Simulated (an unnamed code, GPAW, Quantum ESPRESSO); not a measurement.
# Angle-resolved view of bilayer T-SnO2, part 6 of 6

How far below the vacuum do the levels of bilayer T-SnO2 lie, and where along the normal do they sit? Spin–orbit coupling is left out of the bands unless a step names it.

unnamed code, Quantum ESPRESSO 7.5 and GPAW 26.7.0; DFT, LDA, plane-wave PAW, default files, scalar-relativistic (the session's first sound run).

So far. Step 3 (Relaxation): Moves this large partly reflect the lattice, which isn't this functional's own: the parent crystal stands at -9.1 GPa. Step 4 (Bands by layer): The largest force component on a free atom is 0.107 eV/Å. The relaxation held a dispersion term that this run leaves out, so the two needn't agree; the term doesn't enter the levels.

### Step 9. The same cell in GPAW

This step: DFT, LDA, PAW datasets of GPAW, plane waves, scalar-relativistic (GPAW 26.7.0).

GPAW, with its own PAW datasets and plane waves, is a further check on the main run's cell.

Input file run.py:

```python
import json
import numpy as np
from ase import Atoms
from ase.parallel import paropen
from gpaw import GPAW, PW, FermiDirac, Mixer, MixerDif, setup_paths

atoms = Atoms(['O', 'Sn', 'O', 'O', 'Sn', 'O'],
              cell=[[3.234186, 0.0, 0.0], [-1.617093, 2.800887, 0.0], [0.0, 0.0, 21.831339]],
              scaled_positions=[[0.666667, 0.333333, 0.631332], [0.0, 1.0, 0.587401], [0.333333, 0.666667, 0.54471], [0.0, -0.0, 0.45529], [0.333333, 0.666667, 0.412599], [0.666667, 0.333333, 0.368668]],
              pbc=(True, True, True))
params = dict(mode=PW(500),
              xc='LDA',
              kpts={'size': (12, 12, 1), 'gamma': True},
              occupations=FermiDirac(0.02),
              nbands=-8,
              maxiter=200,
              txt='gs.txt',
              mixer=Mixer(0.05, 8, 80))
atoms.calc = calc = GPAW(**params)
atoms.get_potential_energy()
ef = calc.get_fermi_level()
nk, ns = len(calc.get_ibz_k_points()), calc.get_number_of_spins()
out = dict(free=atoms.get_potential_energy(force_consistent=True), ef=ef, nel=calc.get_number_of_electrons(), cell=atoms.cell[:], frac=atoms.get_scaled_positions(wrap=False),
           eig=[[calc.get_eigenvalues(k, s) for k in range(nk)] for s in range(ns)], forces=atoms.get_forces(apply_constraint=False))
out['v'] = calc.get_electrostatic_potential().mean(axis=(0, 1))
out['site_potential'] = calc.get_atomic_electrostatic_potentials()
dos = calc.dos(shift_fermi_level=False)
e = ef + np.arange(-30, 12, 0.05)
out['e'], out['dos'] = e - ef, dos.raw_dos(e, width=0.12)
kpts = [[0.333333, 0.333333, 0.0], [0.316667, 0.316667, 0.0], [0.3, 0.3, 0.0], [0.283333, 0.283333, 0.0], ..., [0.35, 0.3, 0.0]]  # list cut here
bands = calc.fixed_density(kpts=kpts, symmetry='off', txt='bands.txt', convergence={'bands': -2})
out['band_e'] = [[bands.get_eigenvalues(k, s) for k in range(len(kpts))] for s in range(ns)]
bands.write('bands.gpw', mode='all')
with paropen('out.json', 'w') as f:
    json.dump(out, f, default=lambda a: a.tolist())
```

Run with:

```console
> OMP_NUM_THREADS=1 mpirun -n 4 gpaw python run.py > run.log
```

Numbers of over 12 decimals in the logs are rounded to 6 here.

Log:

```text
__  _  _
 | _ |_)|_||  |
 |__||  | ||/\| - 26.7.0

units:  Angstrom and eV
cores:  4
OpenMP: True

Versions:

Paths:

Git-hashes:

OMP_NUM_THREADS: 1

Environment variables:
  GPAW_CPUPY:          False
  GPAW_DEBUG:          False
  GPAW_MPI_BACKEND:    cgpaw
  GPAW_MPI_OPTIONS:    None
  GPAW_NO_C_EXTENSION: False
  GPAW_NO_GPU_MPI:     False
  GPAW_TRACE:          False
  GPAW_USE_GPUS:       False

Input parameters:
  mode=PW(ecut=500.0),
  kpts=MonkhorstPack(size=(12, 12, 1), gamma=True),
  maxiter=200,
  mixer=Pulay(name='pulay', nmaxold=8, beta=0.05, weight=80, sigma=0.015, g_ss=None),
  nbands=-8,
  occupations=Occupations(name='fermi-dirac', width=0.02, fixmagmom=False),
  xc=XC(name='LDA')

Diagonalizing LCAO Hamiltonian
Converting LCAO to pw mode

         Sn     O

            O

           OSn

                O

Atoms  # Å, Bohr magnetons
|   | symbol |         x |        y |         z |    initial magnetic moments |
|---|--------|-----------|----------|-----------|-----------------------------|
| 0 |      O |  1.617095 | 0.933628 | 13.782823 | ( 0.0000,  0.0000,  0.0000) |
| 1 |     Sn | -1.617093 | 2.800887 | 12.823750 | ( 0.0000,  0.0000,  0.0000) |
| 2 |      O | -0.000002 | 1.867259 | 11.891749 | ( 0.0000,  0.0000,  0.0000) |
| 3 |      O |  0.000000 | 0.000000 |  9.939590 | ( 0.0000,  0.0000,  0.0000) |
| 4 |     Sn | -0.000002 | 1.867259 |  9.007589 | ( 0.0000,  0.0000,  0.0000) |
| 5 |      O |  1.617095 | 0.933628 |  8.048516 | ( 0.0000,  0.0000,  0.0000) |

Unit cell  # Å
| periodic |         x |        y |         z |   lengths |     angles |
|----------|-----------|----------|-----------|-----------|------------|
|      yes |  3.234186 | 0.000000 |  0.000000 |  3.234186 |  90.000000 |
|      yes | -1.617093 | 2.800887 |  0.000000 |  3.234186 |  90.000000 |
|      yes |  0.000000 | 0.000000 | 21.831339 | 21.831339 | 120.000002 |

Number of symmetries: 1
Symmetry operations  # r_c * U_cc + t_c -> r_c
|   | kind |            matrix            |
|---|------|------------------------------|
| 0 |  E   |  1, 0, 0,  0, 1, 0,  0, 0, 1 |

BZ-sampling:
  Number of BZ points: 144
  Number of IBZ points: 74

  Monkhorst-Pack size: [12, 12, 1]
  Monkhorst-Pack shift: [0.041667, 0.041667, 0.0]

K-points  # in reciprocal-cell coordinates
|     |                                coordinates |     weight |
|-----|--------------------------------------------|------------|
|   0 | ( -0.00000000,  -0.00000000,   0.00000000) | 0.00694444 |
|   1 | ( -0.00000000,   0.08333333,   0.00000000) | 0.01388889 |
|   2 | ( -0.00000000,   0.16666667,   0.00000000) | 0.01388889 |
|   3 | ( -0.00000000,   0.25000000,   0.00000000) | 0.01388889 |
|   4 | ( -0.00000000,   0.33333333,   0.00000000) | 0.01388889 |
|   5 | ( -0.00000000,   0.41666667,   0.00000000) | 0.01388889 |
|   6 | ( -0.00000000,   0.50000000,   0.00000000) | 0.00694444 |
|   7 | (  0.08333333,  -0.41666667,   0.00000000) | 0.01388889 |
|   8 | (  0.08333333,  -0.33333333,   0.00000000) | 0.01388889 |
|   9 | (  0.08333333,  -0.25000000,   0.00000000) | 0.01388889 |
| ... |                                            |            |
|  73 | (  0.50000000,   0.50000000,   0.00000000) | 0.00694444 |

Plane wave coefficients: 5045
Cutoff: 500.0 eV

Spin-components: 1 (collinear spins)
Bands:           34
Projectors:      32
Spin-degeneracy: 2
Datatype:        complex128

  Storage: CPU
  Wave functions: 201_481_280 bytes (50_370_320 per core)
  Projectors: 154_073_920 bytes (38_518_480 per core)

Parallelization:
  kpt:    4
  domain: 1
  band:   1

Density:
  Valence electrons: 52.0
  Components: 1
  Grid points: [ 18  18 120]
  Charge: 0.0  # |e|

Potential:
  Grid points: [ 18  18 120]

species:
  O:
    name:    Oxygen
    Z:       8.0
    valence: 6
    core:    2
    charge:  0.0  # [|e|]
    file:    O.LDA.gz
    compensation charges:
      type: gauss
      rc: 0.21  # [Å]
      lmax: 2
    cutoffs:
      filter: 1.17  # [Å]
      core: 0.83  # [Å]
    projectors
    | kind |    occ | energy [eV] | rcut [Å] |
    |------|--------|-------------|----------|
    |   2s |  2.000 |     -23.752 |    0.688 |
    |   2p |  4.000 |      -9.195 |    0.598 |
    |    s |        |       3.459 |    0.688 |
    |    p |        |      18.016 |    0.598 |
    |    d |        |       0.000 |    0.619 |

    Using partial waves for O as LCAO basis

  Sn:
    name:    Tin
    Z:       50.0
    valence: 14
    core:    36
    charge:  0.0  # [|e|]
    file:    Sn.LDA.gz
    compensation charges:
      type: gauss
      rc: 0.38  # [Å]
      lmax: 2
    cutoffs:
      filter: 2.23  # [Å]
      core: 2.35  # [Å]
    projectors
    | kind |    occ | energy [eV] | rcut [Å] |
    |------|--------|-------------|----------|
    |   5s |  2.000 |     -10.799 |    1.201 |
    |   5p |  2.000 |      -3.869 |    1.270 |
    |   4d | 10.000 |     -25.910 |    1.185 |
    |    s |        |      16.413 |    1.201 |
    |    p |        |      23.342 |    1.270 |
    |    d |        |       1.302 |    1.185 |

    Using partial waves for Sn as LCAO basis

Reference energy: -343842.805895  # eV

eigensolver:
  PPCG
  Converge bands: occupied
  niter=2

density mixing:
  Pulay-Mixer
  Linear mixing parameters: 0.05
  Old densities: 8
  Fourier metric: weight=80, sigma=0.015

occupation numbers:
  Fermi-Dirac:
    width: 0.0200  # eV

poisson solver:
  ecut: 4000.0  # eV

xc functional:
  name: None

convergence criteria:
- Maximum [total energy] change in last 3 cyles: 0.0005 eV / valence electron
- Maximum integral of absolute [dens]ity change: 0.0001 electrons / valence electron
- Maximum integral of absolute [eigenst]ate change: 4e-08 eV^2 / valence electron
maximum number of iterations: 200

SCF iterations
|iter     |      energy | eigst |  dens |
|---------|-------------|-------|-------|
|iter:   1|  -46.161451 | +0.25 |       |
|iter:   2|  -44.750304 | -1.31 | -0.90 |
|iter:   3|  -41.002314 | -0.65 | -0.96 |
|iter:   4|  -40.966470 | -1.65 | -1.37 |
|iter:   5|  -40.815415 | -2.40 | -1.50 |
|iter:   6|  -40.816373 | -3.22 | -2.06 |
|iter:   7|  -40.808834c| -3.06 | -2.32 |
|iter:   8|  -40.809204c| -4.32 | -2.74 |
|iter:   9|  -40.808731c| -5.00 | -2.82 |
|iter:  10|  -40.808651c| -5.12 | -3.19 |
|iter:  11|  -40.808623c| -6.06 | -3.61 |
|iter:  12|  -40.808622c| -6.60 | -4.03c|
|iter:  13|  -40.808621c| -6.90 | -4.28c|
|iter:  14|  -40.808621c| -7.83c| -4.61c|

Converged in 14 steps
Energy contributions relative to reference atoms: (reference = -343842.805895)

Energy contributions:
  Kinetic:          50.763525
  Coulomb:         -42.587190
  Zero:             -0.603883
  External:          0.000000
  Xc:              -48.381073
  Entropy:           0.000000
  Spinorbit:         0.000000
  ----------------------------
  Free energy:     -40.808621
  Extrapolated:    -40.808621

dipole moment: (-12.864086, -15.410103, 0.000037)  # |e|*Ang

Fermi level: -2.527
Eigenvalues  # (at kpt = [-0.000, -0.000, 0.000])
| band index |      eig [eV] | occ [0-2] |
|------------|---------------|-----------|
|          0 |       -23.415 |     2.000 |
|        ... |               |           |
|         18 |        -4.973 |     2.000 |
|         19 |        -4.839 |     2.000 |
|         20 |        -4.839 |     2.000 |
|         21 |        -4.474 |     2.000 |
|         22 |        -4.474 |     2.000 |
|         23 |        -4.386 |     2.000 |
|         24 |        -4.386 |     2.000 |
|         25 |        -3.731 |     2.000 |
|         26 |        -1.301 |     0.000 |
|         27 |         0.023 |     0.000 |
|         28 |         2.121 |     0.000 |
|         29 |         2.575 |     0.000 |
|         30 |         4.645 |     0.000 |
|         31 |         4.788 |     0.000 |
|         32 |         7.723 |     0.000 |
|         33 |         7.723 |     0.000 |

Gap: 2.052 eV
Transition (v -> c):
  (s=0, k=26, n=25, [0.17, 0.17, 0.00]) -> (s=0, k=0, n=26, [-0.00, -0.00, 0.00])
Direct/indirect transitions are different
Direct gap: 2.430 eV
Transition at: (s=0, k=0, n=25, [-0.00, -0.00, 0.00])

Forces  # eV/Ang
|        x |        y |        z |
|----------|----------|----------|
| -0.00002 |  0.00001 | -0.11770 |  # O    0
| -0.00000 |  0.00000 |  0.10003 |  # Sn   1
|  0.00003 | -0.00001 |  0.14763 |  # O    2
| -0.00001 |  0.00001 | -0.14763 |  # O    3
|  0.00003 | -0.00002 | -0.10003 |  # Sn   4
| -0.00002 |  0.00001 |  0.11770 |  # O    5

```

Numbers from this step:

* free energy: -40.81 eV
* Fermi energy: -2.527 eV
* gap on the k-mesh: 2.052 eV
* ionisation potential, upper face: 8.344 eV
* upper vacuum level less the lowest empty level (Kohn–Sham affinity): 6.292 eV
* ionisation potential, lower face: 8.344 eV

A(k,E), total over k along the path and E. Zero: valence-band maximum.

Ten even steps from '_' (0.04 eV⁻¹) to '@' (6.04 eV⁻¹), each cell a mean:
```
____________..::..______________..::::..____________________
______________..::....______....::..________________________
________________..................__________________________
__________________....______....____________________________
____________________..........______________________________
________________________..__________________________________
____________________________________________________________
____________________________________________________________
......::::............________....................::::::....
****++++++====--------::::::------====================++****
..::::::::::----==++************++++++++********++====--::..
______..::==++++******%%@@%%**==--::::......::::::::::______
____..::----::::::==**########++==::::::::::::::::::....____
..::--::....::::--====......--==++==::....________..::..::..
--::....::::::----::..______..::::====--::........__..::::--
--------------::::....::::::......::::----------------------
++====--::::::::..::--::::::----....::::::::::::::::----==++
::::::::::::....::::__________..::::....::::::::::--------::
____________..::..______________..::::____..........________
__________::::..__________________..::::..__________________
______..::::..________________________::::::......__________
..::::::::______________________________..::::::::::::::....
```
Columns: k along the path (Å⁻¹) from 0 to 3.06; rows upwards: E (eV) from -6.87 to 4.68.

Peaks of A(k,E) at the labelled points: for each region the eleven nearest the zero at most, each over 6 % of that point's highest, and the highest may be left out; weight and spread sum the levels within three half widths or 0.3 eV, so near peaks share levels. Peaks of the spectral function, the first 40 of 57 rows:

| point | weight on | E (eV) | A (1/eV) | weight near the peak | rms spread of levels (eV) |
| --- | --- | --- | --- | --- | --- |
| K | total | -4.01 | 4.042 | 4 | 0.258 |
| K | total | -2.83 | 3.436 | 2 | 0 |
| K | total | -0.35 | 5.106 | 4 | 0.135 |
| K | top | -4.01 | 1.406 | 1.209 | 0.223 |
| K | top | -2.83 | 1.085 | 0.633 | 0 |
| K | top | -0.37 | 1.538 | 1.251 | 0.145 |
| K | middle | -4.35 | 1.308 | 1.163 | 0.185 |
| K | middle | -4.01 | 1.303 | 1.683 | 0.302 |
| K | middle | -3.67 | 1.189 | 1.04 | 0.178 |
| K | middle | -2.83 | 1.322 | 0.765 | 0 |
| K | middle | -0.35 | 2.198 | 1.601 | 0.115 |
| Γ | total | -3.83 | 2.057 | 2 | 0.19 |
| Γ | total | -3.51 | 2.096 | 2 | 0.19 |
| Γ | total | -1.51 | 6.498 | 9 | 0.308 |
| Γ | total | -1.09 | 7.268 | 7 | 0.231 |
| Γ | total | -0.39 | 2.325 | 1 | 0 |
| Γ | total | 2.05 | 1.699 | 1 | 0 |
| Γ | total | 3.37 | 1.68 | 1 | 0 |
| Γ | top | -3.83 | 0.613 | 0.621 | 0.19 |
| Γ | top | -3.49 | 0.669 | 0.621 | 0.19 |
| Γ | top | -1.49 | 1.886 | 2.652 | 0.279 |
| Γ | top | -1.09 | 2.545 | 2.35 | 0.226 |
| Γ | top | -0.39 | 0.823 | 0.367 | 0 |
| Γ | top | 2.05 | 0.621 | 0.368 | 0 |
| Γ | top | 3.37 | 0.595 | 0.356 | 0 |
| Γ | middle | -3.85 | 0.894 | 0.812 | 0.189 |
| Γ | middle | -3.51 | 0.809 | 0.812 | 0.189 |
| Γ | middle | -1.79 | 3.172 | 2.74 | 0.157 |
| Γ | middle | -1.07 | 2.292 | 2.43 | 0.239 |
| Γ | middle | -0.41 | 0.729 | 0.289 | 0 |
| Γ | middle | 2.05 | 0.502 | 0.29 | 0 |
| Γ | middle | 3.37 | 0.561 | 0.331 | 0 |
| M | total | -6.47 | 1.838 | 2 | 0.28 |
| M | total | -4.87 | 1.915 | 2 | 0.275 |
| M | total | -4.33 | 2.043 | 2 | 0.275 |
| M | total | -3.67 | 2.237 | 2 | 0.178 |
| M | total | -3.37 | 2.164 | 2 | 0.178 |
| M | total | -1.71 | 1.961 | 1 | 0 |
| M | total | -0.79 | 4.415 | 4 | 0.212 |
| M | total | -0.05 | 2.283 | 2 | 0.193 |

From the valence-band maximum. Planar mean, electrostatic potential against z:

| z (Å) | planar mean, electrostatic potential (eV) |
| --- | --- |
| 0 | 8.34 |
| 1 | 8.34 |
| 2 | 8.34 |
| 3 | 8.34 |
| 4 | 8.34 |
| 5 | 8.34 |
| 6 | 8.32 |
| 7 | 7.72 |
| 8 | -8.39 |
| 9 | -19.7 |
| 10 | -8.56 |
| 11 | 6.51 |
| 12 | -10.4 |
| 13 | -18.0 |
| 14 | -3.37 |
| 15 | 8.00 |
| 16 | 8.33 |
| 17 | 8.34 |
| 18 | 8.34 |
| 19 | 8.34 |
| 20 | 8.34 |
| 21 | 8.34 |

The DOS has structure finer than the step of the table below, so its rows give means over 1 eV, whole bins alone (the curve runs from -21.9 to 7.93 eV). Peaks (eV: height): -19.6: 39.0, -15.0: 6.54, -0.5: 8.80.

Table of DOS by E, zero at the valence-band maximum; means over each step:

| E (eV) | DOS (states/eV/cell) |
| --- | --- |
| -21 | 0.875 |
| -20 | 14.2 |
| -19 | 4.93 |
| -18 | 1.00 |
| -17 | 2.30 |
| -16 | 1.34 |
| -15 | 3.35 |
| -14 | 0.00195 |
| -13 | 0 |
| -12 | 0 |
| -11 | 0 |
| -10 | 0 |
| -9 | 0 |
| -8 | 0 |
| -7 | 1.47 |
| -6 | 1.32 |
| -5 | 1.68 |
| -4 | 3.93 |
| -3 | 2.87 |
| -2 | 3.22 |
| -1 | 5.31 |
| 0 | 4.19 |
| 1 | 0 |
| 2 | 0.0609 |
| 3 | 0.218 |
| 4 | 0.574 |
| 5 | 1.89 |
| 6 | 1.69 |
| 7 | 1.44 |

Levels are drawn here with a half width of 0.2 eV, so heights of A(k,E) don't compare between steps with other widths.

### Step 10. One cell, several programs

Each program ran the same cell and functional with its own potentials and basis. Levels are from each run's zero of energy.

| quantity | unnamed code | QE | GPAW |
| --- | --- | --- | --- |
| ionisation potential, upper face (eV) | 8.34 | 8.35 | 8.34 |
| level at K (eV) | -2.82 | -2.83 | -2.83 |
| level at K (eV) | -0.44 | -0.45 | -0.44 |
| level at K (eV) | -0.35 | -0.35 | -0.35 |
| level at K (eV) | -0.08 | -0.08 | -0.08 |
| level at Γ (eV) | -1.47 | -1.46 | -1.49 |
| level at Γ (eV) | -1.13 | -1.13 | -1.12 |
| level at Γ (eV) | -1.04 | -1.04 | -1.03 |
| level at Γ (eV) | -0.36 | -0.36 | -0.38 |
| level at M (eV) | -0.80 | -0.80 | -0.80 |
| level at M (eV) | -0.74 | -0.74 | -0.75 |
| level at M (eV) | -0.41 | -0.41 | -0.41 |
| level at M (eV) | -0.03 | -0.03 | -0.02 |

### Step 11. What came out

```
ionisation potential          : 8.34 eV
electron affinity (Kohn–Sham) : 6.28 eV
```

What this shows: The valence top of bilayer T-SnO2 lies 8.34 eV below the vacuum and the lowest empty level 6.28 eV. The gap on the path is indirect, from a point between M and K to Γ. The scalar-relativistic gap is 0.29 eV wider than in the crystal as given, the usual direction, since the bands that disperse along the stacking narrow in few sheets; relaxation of the sheet may add to it. At 21.2 eV the valence spectrum has its highest listed peaks within 10.8 eV at 0.4 eV (O 2p), 1.9 eV (O 2p) and 3.6 eV (O 2p). At 1486.7 eV the valence spectrum has its highest listed peaks within 13 eV at 0.6 eV (O 2p), 2.0 eV (mixed, O 2p leading), 3.8 eV (mixed, Sn 5p leading) and 6.6 eV (Sn 5s), and the deeper Sn 4d line at 19.7 eV is higher still (without the spin–orbit splitting that a measurement shows). The shell named is the one with most of the intensity, cross sections included, not always the one with most states there. In the main run, from 1486.7 eV towards hard X-rays the Sn 5s share grows by 8 points, as its cross section falls more slowly with photon energy than those of the shells it gains on. The plane-wave programs agree on the ionisation potential, upper face to 0.01 eV. Over the 12 levels in this table, those of QE differ from the unnamed code's by 0.003 eV on average and 0.008 eV at most, matching each to the nearest level within 0.3 eV. Over the 12 levels in this table, those of GPAW differ from the unnamed code's by 0.007 eV on average and 0.021 eV at most, matching each to the nearest level within 0.3 eV. The structure comes from a computed Materials Project entry, not from a measurement. The in-plane lattice is the parent's, not this functional's own, and band edges are sensitive to such strain. Semilocal functionals put filled localised shells such as Sn 4d too near the top of the filled states. Spin–orbit coupling is left out, which matters for the heavy atoms here. The affinity uses the Kohn–Sham gap, which is too small, so the true affinity is lower and the true ionisation potential usually higher.

[Logs are printed without paths, hosts, clocks, repeated set-up lines and the standing remarks that a program may print on its own settings, such as how far it seeks lower states.]

[Hosts, paths, dates, database ids (printed as entryN), source tags and the programs' standing remarks are cut or masked in the printed files.]

[Maps of the electrostatic potential energy from the unnamed code leave out the sawtooth potential of an applied field or a dipole correction, so their vacuum need not be flat; work functions include it.]
